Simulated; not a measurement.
# Preparing BaF2 (Fm-3m) as a host crystal, part 2 of 2

Before any defect goes in: BaF2 (Fm-3m) at rest, and how it screens a charge.

Plane-wave PAW DFT, PBE; relaxation of the host's cell and atoms (the session's first sound run).

So far, mean electronic dielectric tensor: step 3 (dielectric tensors of the host) 2.37.

## Step 5: Defect free supercell relaxed from displaced atoms

This step: plane-wave PAW DFT, PBE; relaxation of the defect-free supercell from random displacements, a test of the host's stability.

The input, pristine.rattled/input.yaml:

```yaml
crystal:
  lattice:
    - [0.0, 9.3671123875, 9.3671123875]
    - [9.3671123875, 0.0, 9.3671123875]
    - [15.6118539791, 15.6118539791, 0.0]
  atoms:
    - { symbol: Ba, position: [0.0, 0.0, 0.0] }
    - { symbol: F, position: [0.0833333333, 0.0833333333, 0.05] }
    - { symbol: F, position: [0.25, 0.25, 0.15] }
    - { symbol: Ba, position: [0.0, 0.0, 0.2] }
    - { symbol: F, position: [0.0833333333, 0.0833333333, 0.25] }
    - { symbol: F, position: [0.25, 0.25, 0.35] }
    - { symbol: Ba, position: [0.0, 0.0, 0.4] }
    - { symbol: F, position: [0.0833333333, 0.0833333333, 0.45] }
    - { symbol: F, position: [0.25, 0.25, 0.55] }
    - { symbol: Ba, position: [0.0, 0.0, 0.6] }
    - { symbol: F, position: [0.0833333333, 0.0833333333, 0.65] }
    - { symbol: F, position: [0.25, 0.25, 0.75] }
    - { symbol: Ba, position: [0.0, 0.0, 0.8] }
    - { symbol: F, position: [0.0833333333, 0.0833333333, 0.85] }
    - { symbol: F, position: [0.25, 0.25, 0.95] }
    - { symbol: Ba, position: [0.0, 0.3333333333, 0.0] }
    - { symbol: F, position: [0.0833333333, 0.4166666667, 0.05] }
    - { symbol: F, position: [0.25, 0.5833333333, 0.15] }
    - { symbol: Ba, position: [0.0, 0.3333333333, 0.2] }
    - { symbol: F, position: [0.0833333333, 0.4166666667, 0.25] }
    - { symbol: F, position: [0.25, 0.5833333333, 0.35] }
    - { symbol: Ba, position: [0.0, 0.3333333333, 0.4] }
    - { symbol: F, position: [0.0833333333, 0.4166666667, 0.45] }
    - { symbol: F, position: [0.25, 0.5833333333, 0.55] }
    - { symbol: Ba, position: [0.0, 0.3333333333, 0.6] }
    - { symbol: F, position: [0.0833333333, 0.4166666667, 0.65] }
    - { symbol: F, position: [0.25, 0.5833333333, 0.75] }
    - { symbol: Ba, position: [0.0, 0.3333333333, 0.8] }
    - { symbol: F, position: [0.0833333333, 0.4166666667, 0.85] }
    - { symbol: F, position: [0.25, 0.5833333333, 0.95] }
[... 99 atom lines left out ...]
    - { symbol: Ba, position: [0.6666666667, 0.6666666667, 0.6] }
    - { symbol: F, position: [0.75, 0.75, 0.65] }
    - { symbol: F, position: [0.9166666667, 0.9166666667, 0.75] }
    - { symbol: Ba, position: [0.6666666667, 0.6666666667, 0.8] }
    - { symbol: F, position: [0.75, 0.75, 0.85] }
    - { symbol: F, position: [0.9166666667, 0.9166666667, 0.95] }
basis:
  ecutwfc: 420
  xc_grid: 2
hamiltonian:
  xc: pbe
kpoints:
  mp_grid: { grid: [1, 1, 1] }
scf:
  occupations: { method: fermi_dirac, width: 0.01 }
  max_iter: 80
output:
  forces: true
relax:
  f_tol: 0.015
  max_steps: 120
  random_displacement: { amplitude: 0.06, seed: 527 }
checkpoint:
  write: "../pristine.rattled.run"
  compress: false
  write_wavefunctions: false
  write_every: 100000
```

The run is started by

```sh
dft run input.yaml --threads 32 --pin off --max-ram 84787MiB --backend cuda --events-out ev --progress --plain --runs-dir out --max-vram 78GiB
```

Numbers of over 12 decimals in the logs are rounded to 6 here.

The program printed:

```text
[...]
GPU FFT provider: cuFFT
GPU libraries: cuBLAS 13.8.1, cuFFT 12.4.0, cuSOLVER 12.3.2
[...]
Crystal: 135 atoms, lattice volume = 2739.655 Å³
Basis set: ecut = 420 eV, 53521 PW (Γ), exchange–correlation on 180×180×300 points (8 copies of the dense FFT grid, shifted against one another)
Bands: 675, of which v1, the nominal top of the filled ones, is band 540 counted from 1 (539 counted from 0)
Symmetry: 1 space group operations
k-points: 1
[...]
GPU buffer pool allocated for 1215000 grid points (all kernels)
[...]
SCF iter   1: F=—  HF=-340757.385642 eV  |Δ(HF+E_count)|=         —  Δρ=5.77e-4  dr2=9.30e-3  Hψ=2651
[...]
SCF iter   7: F=-340757.431071 eV  HF=-340757.431071 eV  |Δ(HF+E_count)|=   5.60e-6  Δρ=3.34e-6  dr2=3.54e-7  Hψ=1894
SCF 1 converged in 7 iterations: F = -340757.431071 eV  dr2 = 3.54e-7
[...]
relax step   1: F+E_penalty+E_count = -340757.43107139 eV  Δ(F+E_penalty+E_count) = +0.000e0 eV  max|allowed force component| = 5.001e-1 eV/Å  Δτ_max = 0.0000 Å  (7 SCF iters, dr2 threshold 5.63e-6 eV, accepted)
[...]
relax step   2: F+E_penalty+E_count = -340755.78400776 eV  Δ(F+E_penalty+E_count) = +1.647e0 eV  max|allowed force component| = 1.415e0 eV/Å  Δτ_max = 0.1982 Å  (8 SCF iters, dr2 threshold 1.56e-5 eV, rejected (line search))
relax step   3: F+E_penalty+E_count = -340758.40775955 eV  Δ(F+E_penalty+E_count) = -9.767e-1 eV  max|allowed force component| = 4.170e-2 eV/Å  Δτ_max = 0.0672 Å  (9 SCF iters, accepted)
SCF iter   1: F=—  HF=-340758.409609 eV  |Δ(HF+E_count)|=         —  Δρ=7.45e-4  dr2=8.59e-3  Hψ=1181
[...]
SCF iter   6: F=-340758.413638 eV  HF=-340758.413638 eV  |Δ(HF+E_count)|=   7.30e-7  Δρ=2.33e-6  dr2=9.80e-8  Hψ=2299
SCF 4 converged in 6 iterations: F = -340758.413638 eV  dr2 = 9.80e-8
relax step   4: F+E_penalty+E_count = -340758.41363752 eV  Δ(F+E_penalty+E_count) = -5.878e-3 eV  max|allowed force component| = 3.149e-3 eV/Å  Δτ_max = 0.0128 Å  (6 SCF iters, accepted)
SCF converged after 6 iterations
Free energy (F): -340758.413638 eV
[...]
Internal energy: -340758.413638 eV  (E = F + TS)
E sigma→0 (E₀):  -340758.413638 eV
Fermi energy:    6.294606 eV
[...]
--- Forces (eV/Å), atoms counted from 1 ---
  atom   1  Ba    -0.00080340    -0.00181173     0.00223976
  atom   2  F     -0.00159221    -0.00113207    -0.00032868
  atom   3  F      0.00049270     0.00008754    -0.00004684
  atom   4  Ba     0.00132951     0.00076389    -0.00058458
  atom   5  F     -0.00092259    -0.00028617    -0.00053971
  atom   6  F     -0.00066445     0.00069909     0.00018939
  [... 129 more lines of this table ...]
  max |Σ_I F_I| component: 1.82e-4 eV/Å
--- Relaxed structure (4 steps of the walk, 3 accepted, 0 SCFs on fresh bases) ---
  F+E_penalty+E_count = -340758.41363752 eV   max|allowed force component| = 3.149e-3 eV/Å
  atoms:
    - { symbol: Ba, position: [-0.000328, 4.2328413872561634e-5, -8.323843845991457e-5] }
    - { symbol: F, position: [0.083037, 0.083414, 0.049900] }
    - { symbol: F, position: [0.249708, 0.250022, 0.149878] }
    - { symbol: Ba, position: [-0.000268, 2.27692526416218e-5, 0.199861] }
    - { symbol: F, position: [0.083085, 0.083382, 0.249846] }
    - { symbol: F, position: [0.249729, 0.250031, 0.349848] }
  [... 129 more lines of this table ...]
```

Wall time 6.8 s (1 × NVIDIA GB200 with 32 threads of Arm Neoverse V2, shared host); peak memory 1.4 GiB; 19 s of CPU time.

Step by step:

```csv
step,energy less that of the first step (eV),largest force component (eV/Å)
1,0.0000,0.5001
2,1.6471,1.4146
3,-0.9767,0.0417
4,-0.9826,0.0031
```

Relaxation step 2 was tried and not accepted.

The relaxation ends 7.3 meV an atom lower than the displaced start, with a largest force component of 0.0031 eV/Å.

## Step 6: Outcome

```
primitive cell vectors, lengths                        : 4.416, 4.416, 4.416 Å
electronic dielectric constant                         : 2.37
static dielectric constant                             : 10.09
gap on the k-mesh of the response run (PBEsol)         : 6.63 eV
symmetric supercell less the displaced and relaxed one : 0.000 eV
```

**Reading.** Step 5: The energy fell by 0.983 eV from the randomly displaced start; the atoms end within 0.005 Å of the sites as typed, once the mean shift is taken out. The displaced cell ends within 0.01 eV of the symmetric one, so no lower structure shows in this supercell. The k-mesh can miss the band edges, so this gap is an upper bound at this level. All at zero temperature.

[Logs are printed without paths, hosts, clocks, repeated set-up lines and the standing remarks that a program may print on its own settings, such as how far it seeks lower states.]

[Hosts, paths, dates, database ids (printed as entryN), source tags and the programs' standing remarks are cut or masked in the printed files.]

[Runs of the host that timed out are not shown.]

[For some hosts the program warned that the k-mesh of the response run may be too coarse for force constants and the static dielectric constant; such warnings are not always shown.]
